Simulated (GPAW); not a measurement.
Entries from a set of simulations; values are calculated unless marked as measured.

## Dielectric function and optical constants of BaF2 (Frankdicksonite)

It takes space group Fm-3m (No. 225, cubic). The conventional cell has a = 6.200 Å, b = 6.200 Å, c = 6.200 Å, α = 90.00°, β = 90.00°, γ = 90.00°. Ba has 8 F at 2.68 Å nearest. Nearest to F lie 4 Ba at 2.68 Å. Farther neighbours and most contacts between anions are not listed.

```
method                                                                                           : DFT, PBE, plane-wave PAW (GPAW data sets), scalar-relativistic, RPA, optical limit (and 2 further levels or steps)
program                                                                                          : GPAW 26.7.0
settings of one run                                                                              : response mesh 9×9×9, line width 0.1 eV, local field cutoff 60 eV, cutoff 500 eV, RPA kernel
cost                                                                                             : 3 runs, 87 s in all on 1 thread of Arm Neoverse V1, shared host (the runs of this entry)
notes                                                                                            : In this version of GPAW the matrix elements of the optical limit are incomplete, which can lower ε − 1 by up to a tenth where first-row anions or d states rule, and shift it by more in d metals. Excitons and phonon-assisted transitions are missing; PBE gaps are as a rule too small, which pulls the onset down and ε∞ up. Distinct maxima of Im ε, read by a parabola through the highest points, lie at 9.64 eV (4.0), 10.34 eV (3.4), 11.87 eV (2.6) and 21.60 eV (2.1). Spin-orbit coupling is left out although heavy atoms are present.
electronic dielectric constant ε∞, mean over x, y and z (by symmetry where fewer were run) (RPA) : 2.24
main peak of Im epsilon, first axis                                                              : 9.64 eV
centre of weight of the strongest loss peak in the window, first axis                            : 12.9 eV
```

At this level (PBE, RPA) BaF2 has ε∞ = 2.24 and n = 1.50 at 1550 nm, and Im ε peaks at 9.6 eV. On the mesh the gap is 6.78 eV and the least direct gap 6.86 eV, so on this mesh the band edges lie at different points.

[Machine, clock and banner lines and Python warnings are left out of the logs.]

[Logs are printed without paths, hosts, clocks, repeated set-up lines and the standing remarks that a program may print on its own settings, such as how far it seeks lower states.]

[Hosts, paths, dates, database ids (printed as entryN), source tags and the programs' standing remarks are cut or masked in the printed files.]
